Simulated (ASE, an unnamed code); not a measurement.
# Structural relaxation of Priceite (P2_1/c), Ca2B5H7O13 (108 atoms), part 2 of 2

Wanted: the relaxed structure of Priceite (P2_1/c), Ca2B5H7O13 (108 atoms) and its electronic structure.

unnamed code; Kohn-Sham DFT, RPBE+D3(BJ), PAW (set soft_2), plane waves.

So far. Step 3 (Cell and atoms relaxed): The relaxation changed the energy by -101 meV/atom, and atoms moved by 0.13 Å r.m.s., 0.34 Å at most.

## 5. Single point at the relaxed geometry

One more single point at the end of the walk gives the fuller output and checks the residual forces.

File input.yaml:

```yaml
crystal:
  lattice:
    - [11.38757, -0.00059, 0.06773]
    - [-0.00036, 6.91611, -0.00023]
    - [-4.20073, -0.00015, 11.42273]
  atoms:
    - { symbol: Ca, position: [0.0073, 0.75771, 0.57768] }
    - { symbol: Ca, position: [0.99287, 0.25772, 0.92254] }
    - { symbol: Ca, position: [0.99286, 0.24215, 0.42255] }
    - { symbol: Ca, position: [0.00734, 0.74213, 0.07771] }
    - { symbol: Ca, position: [0.30461, 0.24335, 0.37796] }
    - { symbol: Ca, position: [0.69556, 0.74325, 0.12232] }
    - { symbol: Ca, position: [0.69558, 0.75645, 0.62233] }
    - { symbol: Ca, position: [0.30465, 0.25661, 0.87797] }
    - { symbol: B, position: [0.25296, 0.74608, 0.35412] }
    - { symbol: B, position: [0.74723, 0.24593, 0.14614] }
    - { symbol: B, position: [0.74725, 0.25375, 0.64614] }
    - { symbol: B, position: [0.25296, 0.75393, 0.85412] }
    - { symbol: B, position: [0.01738, 0.72735, 0.32783] }
    - { symbol: B, position: [0.9828, 0.22729, 0.17242] }
    - { symbol: B, position: [0.98282, 0.2725, 0.67241] }
    - { symbol: B, position: [0.01739, 0.77255, 0.82784] }
    - { symbol: B, position: [0.18388, 0.53264, 0.48032] }
    - { symbol: B, position: [0.81632, 0.03251, 0.01994] }
    - { symbol: B, position: [0.81632, 0.46719, 0.51993] }
    - { symbol: B, position: [0.18387, 0.96733, 0.98033] }
    - { symbol: B, position: [0.30537, 0.27908, 0.6266] }
    - { symbol: B, position: [0.69479, 0.77888, 0.87369] }
    - { symbol: B, position: [0.69479, 0.72077, 0.37368] }
    - { symbol: B, position: [0.30539, 0.22096, 0.1266] }
    - { symbol: B, position: [0.29633, 0.62073, 0.68942] }
    - { symbol: B, position: [0.70384, 0.12057, 0.81086] }
    - { symbol: B, position: [0.70384, 0.37913, 0.31083] }
    - { symbol: B, position: [0.29635, 0.87927, 0.18941] }
    - { symbol: H, position: [0.49346, 0.22952, 0.64594] }
    - { symbol: H, position: [0.5067, 0.72969, 0.85435] }
    - { symbol: H, position: [0.50668, 0.77, 0.35438] }
    - { symbol: H, position: [0.49349, 0.27017, 0.14594] }
    - { symbol: H, position: [0.31462, 0.99155, 0.70365] }
    - { symbol: H, position: [0.68562, 0.49141, 0.79659] }
    - { symbol: H, position: [0.6855, 0.00823, 0.29658] }
    - { symbol: H, position: [0.31458, 0.50843, 0.20373] }
    - { symbol: H, position: [0.26782, 0.89918, 0.50048] }
    - { symbol: H, position: [0.73255, 0.3992, 0.99986] }
    - { symbol: H, position: [0.73243, 0.1005, 0.4998] }
    - { symbol: H, position: [0.26767, 0.60071, 0.00042] }
    - { symbol: H, position: [0.88409, 0.89529, 0.35714] }
    - { symbol: H, position: [0.11608, 0.39529, 0.14311] }
    - { symbol: H, position: [0.1161, 0.10456, 0.6431] }
    - { symbol: H, position: [0.8841, 0.60457, 0.85713] }
    - { symbol: H, position: [0.90249, 0.52755, 0.2218] }
    - { symbol: H, position: [0.09774, 0.02758, 0.27846] }
    - { symbol: H, position: [0.09776, 0.4723, 0.77843] }
    - { symbol: H, position: [0.90245, 0.97227, 0.7218] }
    - { symbol: H, position: [0.57004, 0.25572, 0.4569] }
    - { symbol: H, position: [0.43013, 0.75545, 0.04344] }
    - { symbol: H, position: [0.43014, 0.74327, 0.54332] }
    - { symbol: H, position: [0.57011, 0.24469, 0.95688] }
    - { symbol: H, position: [0.53844, 0.46644, 0.41443] }
    - { symbol: H, position: [0.4617, 0.96628, 0.08577] }
    - { symbol: H, position: [0.46194, 0.53281, 0.58628] }
    - { symbol: H, position: [0.53865, 0.03383, 0.91461] }
    - { symbol: O, position: [0.51305, 0.33239, 0.39273] }
    - { symbol: O, position: [0.48712, 0.83229, 0.10755] }
    - { symbol: O, position: [0.48721, 0.66703, 0.60763] }
    - { symbol: O, position: [0.51315, 0.16777, 0.89279] }
    - { symbol: O, position: [0.32897, 0.75975, 0.77644] }
    - { symbol: O, position: [0.67124, 0.25954, 0.72383] }
    - { symbol: O, position: [0.67121, 0.24013, 0.22381] }
    - { symbol: O, position: [0.32897, 0.74026, 0.27642] }
    - { symbol: O, position: [0.30496, 0.9096, 0.43947] }
    - { symbol: O, position: [0.69523, 0.40944, 0.06076] }
    - { symbol: O, position: [0.69523, 0.09022, 0.56078] }
    - { symbol: O, position: [0.30495, 0.59043, 0.9395] }
    - { symbol: O, position: [0.26617, 0.56313, 0.41365] }
    - { symbol: O, position: [0.73401, 0.063, 0.08659] }
    - { symbol: O, position: [0.73403, 0.43668, 0.58659] }
    - { symbol: O, position: [0.26618, 0.93686, 0.91367] }
    - { symbol: O, position: [0.11939, 0.78781, 0.28561] }
    - { symbol: O, position: [0.88079, 0.28773, 0.21464] }
    - { symbol: O, position: [0.88082, 0.21203, 0.71464] }
    - { symbol: O, position: [0.1194, 0.71213, 0.78562] }
    - { symbol: O, position: [0.97774, 0.89605, 0.38642] }
    - { symbol: O, position: [0.02243, 0.39602, 0.11383] }
    [... 24 atom lines left out ...]
    - { symbol: O, position: [0.58857, 0.74953, 0.41397] }
    - { symbol: O, position: [0.4116, 0.2499, 0.08633] }
    - { symbol: O, position: [0.33391, 0.43428, 0.71682] }
    - { symbol: O, position: [0.66616, 0.93414, 0.78349] }
    - { symbol: O, position: [0.6662, 0.56556, 0.28345] }
    - { symbol: O, position: [0.334, 0.06571, 0.21679] }
kpoints:
  mp_grid: { grid: [1, 2, 1] }
hamiltonian:
  xc: rpbe
  dispersion: d3bj
scf:
  occupations: { method: fixed }
output:
  forces: true
  stress: true
  populations: true
  dos:
    method: { smearing: { sigma: 0.1 } }
    de: 0.1
    projected: { site_lists: { B: [B], Ca: [Ca], H: [H], O: [O] } }
  eigenvalues: true
  write_density: true
  write_potential: true
  volumetric_format: npy
  elf: true
```

On the command line:

```sh
> dft run input.yaml --threads 4 --pin off --max-ram 8192MiB --backend cpu --events-out ev --progress --plain --runs-dir out
```

Run time: 18 s. Hardware: 4 threads of Intel Xeon Platinum 8488C (Sapphire Rapids), shared host; peak memory 3.1 GiB.

Numbers from this run:

* free energy: -47882.6127 eV
* free energy per atom: -443.3575 eV/atom
* SCF cycles: 9
* pressure: -0.01294 GPa
* r.m.s. force component: 0.00336 eV/Å
* longest force: 0.0127 eV/Å
* Fermi energy: 4.06 eV
* gap (highest filled to lowest empty level): 6.268 eV
* spilling of the projection: 0.009679

Löwdin charges by element and coordination (they lack the spilled electrons, 0.043 e an atom on average):

```csv
element,coordination,atoms,mean charge (e),spread,least,most
B,all,20,0.570,0.0222,0.532,0.602
B,3,4,0.602,0,0.601,0.602
B,4,16,0.562,0.0176,0.532,0.576
Ca,all,8,1.76,0.0015,1.76,1.76
H,all,28,0.378,0.0111,0.361,0.392
O,all,52,-0.604,0.0777,-0.722,-0.469
O,2,4,-0.469,0,-0.469,-0.469
O,3,32,-0.596,0.0676,-0.709,-0.498
O,4,16,-0.655,0.0565,-0.722,-0.592
```

Density of states as counts of states in windows of 1 eV (from the Fermi level), total and the larger projections:

```csv
from (eV),to (eV),total,O p,B p
-14,-9,0.0,0.0,0.0
-9,-8,9.2,6.5,0.6
-8,-7,17.9,12.4,1.5
-7,-6,36.2,24.6,4.8
-6,-5,24.7,17.1,4.7
-5,-4,28.8,21.1,4.3
-4,-3,35.7,28.3,3.1
-3,-2,34.8,29.9,1.7
-2,-1,55.7,51.6,1.2
-1,0,63.7,61.5,0.5
0,1,5.2,5.1,0.0
1,5,0.0,0.0,0.0
```

With fixed occupations the program's Fermi level is the highest filled level; weight inside the gap is the broadening of levels at its edges.

Between -26 and -14 eV lie 152 more states.

The levels nearest the highest filled one (over half full), pooled over k-points and spins:

```csv
level less the highest filled one (eV),occupation
-0.0145,2
-0.0143,2
-0.0113,2
-0.0094,2
-0.0087,2
0,2
6.27,0
7.00,0
7.02,0
7.07,0
7.14,0
7.14,0
```

Valence density in the ac plane at fractional y = 0.245, with atoms of Ca and B and H and O within 0.2 Å of it. It is the smooth field of the valence electrons, not physical close to the nuclei.

Ten even steps from '0' (0.0 e/Å³) to '9' (6.5 e/Å³), each cell a mean:
```
43100110000000000010000001100013
95100000024310001220000024200048
52000000389510013200000122100146
00000001475200011000000000000011
00121000110000000000001000000000
01221000000000000000145200013210
01100000000000000001597200158520
00000000010000000001342101244210
10000000010113321000000000000000
00000000001269620000000000000000
00000011100256200000000000000000
00000121000010000000000000000000
43100010000000000010000000000003
95100000024310001210000023200048
52000000389510012200000011100146
00000001475200001000000000000011
00121000110000000000001000000000
01331000000000000000145200012210
01100000000000000001598200147510
00000000000000000001343101234210
00000000000113321000000000000000
00000000101269620000000000000000
00000122100256200000000000000000
00000232000010000000000000000000
```
Columns run along a (11.4 Å), rows up along c (12.2 Å). Atoms in or near the plane, at fractional coordinates: Ca at (0.99, 0.92), Ca at (0.99, 0.42), Ca at (0.30, 0.38), Ca at (0.30, 0.88), B at (0.75, 0.15), B at (0.75, 0.65), B at (0.98, 0.17), B at (0.98, 0.67), B at (0.31, 0.13), H at (0.49, 0.65), H at (0.49, 0.15), H at (0.57, 0.46), H at (0.57, 0.96), O at (0.67, 0.72) and more.

ELF in the ac plane at fractional y = 0.245, with atoms of Ca and B and H and O within 0.2 Å of it. It is the smooth field of the valence electrons, not physical close to the nuclei.

Values, 13 rows by 16 columns, each cell a mean:
```
0.83 0.32 0.50 0.49 0.34 0.48 0.18 0.27 0.71 0.81 0.10 0.27 0.73 0.75 0.21 0.71
0.59 0.25 0.21 0.27 0.83 0.82 0.30 0.72 0.79 0.47 0.08 0.47 0.64 0.46 0.28 0.75
0.30 0.77 0.70 0.18 0.46 0.27 0.05 0.34 0.36 0.12 0.42 0.53 0.19 0.19 0.47 0.23
0.42 0.52 0.28 0.12 0.26 0.17 0.06 0.12 0.13 0.50 0.68 0.70 0.37 0.69 0.72 0.52
0.38 0.17 0.03 0.18 0.36 0.33 0.58 0.79 0.57 0.33 0.54 0.36 0.23 0.57 0.52 0.26
0.23 0.10 0.35 0.55 0.38 0.55 0.67 0.67 0.16 0.03 0.17 0.28 0.13 0.04 0.07 0.15
0.56 0.22 0.70 0.76 0.25 0.23 0.38 0.19 0.34 0.52 0.11 0.09 0.33 0.42 0.08 0.34
0.81 0.26 0.17 0.21 0.67 0.81 0.33 0.51 0.77 0.65 0.08 0.46 0.82 0.71 0.31 0.83
0.31 0.58 0.56 0.30 0.80 0.65 0.15 0.60 0.68 0.22 0.14 0.30 0.28 0.15 0.19 0.40
0.51 0.77 0.64 0.08 0.13 0.07 0.03 0.05 0.05 0.29 0.65 0.70 0.29 0.47 0.77 0.41
0.31 0.26 0.07 0.14 0.33 0.22 0.27 0.47 0.40 0.53 0.73 0.65 0.34 0.75 0.71 0.36
0.32 0.13 0.11 0.29 0.28 0.48 0.63 0.76 0.38 0.11 0.21 0.23 0.18 0.20 0.21 0.23
0.18 0.10 0.69 0.78 0.43 0.39 0.74 0.46 0.09 0.14 0.11 0.11 0.08 0.10 0.05 0.08
```
Columns run along a (11.4 Å), rows up along c (12.2 Å). Atoms in or near the plane, at fractional coordinates: Ca at (0.99, 0.92), Ca at (0.99, 0.42), Ca at (0.30, 0.38), Ca at (0.30, 0.88), B at (0.75, 0.15), B at (0.75, 0.65), B at (0.98, 0.17), B at (0.98, 0.67), B at (0.31, 0.13), H at (0.49, 0.65), H at (0.49, 0.15), H at (0.57, 0.46), H at (0.57, 0.96), O at (0.67, 0.72) and more.

Mean Löwdin charges: B +0.57, Ca +1.76, H +0.38, O -0.60 e (they miss 0.97 % of the electrons, so they add up to more than the cell's charge). The largest share in the top eV of filled states is O p (98 % of the projected weight), and in the lowest eV of empty states B p (35 % of the projected weight).

Local excerpt of 10 atoms (numbers count through the whole input) about B27, which has 3 bonded neighbours where the commonest count for B is 4; x, y, z are measured from there.

```csv
atom,x,y,z,distance (Å),bonds,Löwdin charge (e)
B27,0.00,0.00,0.00,0.00,3,0.60
O107,-0.31,1.29,-0.32,1.36,3,-0.50
O91,0.48,-0.36,1.24,1.38,3,-0.52
O63,-0.01,-0.96,-1.00,1.38,2,-0.47
B10,1.19,-0.92,-1.88,2.40,4,0.58
B23,-0.37,2.36,0.72,2.50,4,0.57
B19,0.40,0.61,2.40,2.50,4,0.53
H35,-0.15,-2.57,-0.16,2.57,1,0.38
H32,-1.70,-0.75,-1.90,2.66,1,0.39
H53,-2.32,0.60,1.17,2.67,1,0.38
```

The column of bonds counts only the pairs O-H within 1.21 Å, O-B within 1.83 Å, O-Ca within 2.98 Å; other neighbours, such as metal atoms beside each other in a compound, aren't counted, and periodic images can show an atom twice.

## 6. Another setting: total_charge = -1

Changed here: total_charge = -1.

input.yaml, the sections that differ from step 5:

```yaml
crystal:
  lattice:
    - [11.58, 0.0, 0.0]
    - [0.0, 6.9844, 0.0]
    - [-4.3405, 0.0, 11.56425]
  atoms:
    [... the 108 atom lines of step 2 ...]
output:
  forces: true
  stress: true
  populations: true
  dos:
    method: { smearing: { sigma: 0.08 } }
    de: 0.1
    projected: { site_lists: { B: [B], Ca: [Ca], H: [H], O: [O] } }
  eigenvalues: true
total_charge: -1
# kpoints, hamiltonian, scf: as in step 5
```

Run time: 0.08 s. Hardware: 4 threads; peak memory 0.1 GiB.

The program refused the input before any cycle.

The program's message: “Error: inconsistent input (scf.occupations.method, magnetization): a σ = 0 step fill (method: fixed, or a smearing width below the step floor) cannot realise an odd electron count (481) without a lock …”

Runs without a result: total_charge = -1 (refused).

## 7. Results

```
energy change in the relaxation                  : -100.6 meV/atom
r.m.s. displacement                              : 0.129 Å
largest displacement                             : 0.34 Å
free energy per atom                             : -443.3575 eV/atom
density                                          : 2.573 g/cm³
pressure                                         : -0.01294 GPa
r.m.s. force component                           : 0.00336 eV/Å
gap (highest filled to lowest empty level) : 6.268 eV
wall time of the 3 DFT runs                      : 2.2 min
```

Relaxation lowers the energy by 101 meV/atom and moves atoms by 0.13 Å r.m.s.; the r.m.s. force component goes from 2.8 to 0.0034 eV/Å, the pressure goes from 7.2 to -0.013 GPa, and the gap from 5.70 to 6.27 eV. Displacements are taken in the final cell, so they leave out its strain. By the final cutoffs no bond was broken or made. The cell shrank by 3.6 % in volume. First to last step the energy falls by 10.866 eV, across changes of basis; the largest move, 0.34 Å, is that of H42. The O-H bonds change most in mean length: from 0.888 Å (spread 0.037) to 0.985 Å (spread 0.010). With the cutoffs above, 80 % of B atoms have 4, all Ca atoms have 8, all H atoms have 1 and 62 % of O atoms have 3 bonded neighbours. Filled and empty levels are parted by 6.27 eV on the run's k-points; the mesh holds the band edges only if they fold onto it, so the gap at this level can be narrower or closed, while semilocal functionals tend to narrow gaps against experiment.

Caveats: Forces of over 1 eV/Å at the start, largest on H, show that the listed positions lie far from a minimum at this level.

[Logs are printed without paths, hosts, clocks, repeated set-up lines and the standing remarks that a program may print on its own settings, such as how far it seeks lower states.]

[Hosts, paths, dates, database ids (printed as entryN), source tags and the programs' standing remarks are cut or masked in the printed files.]
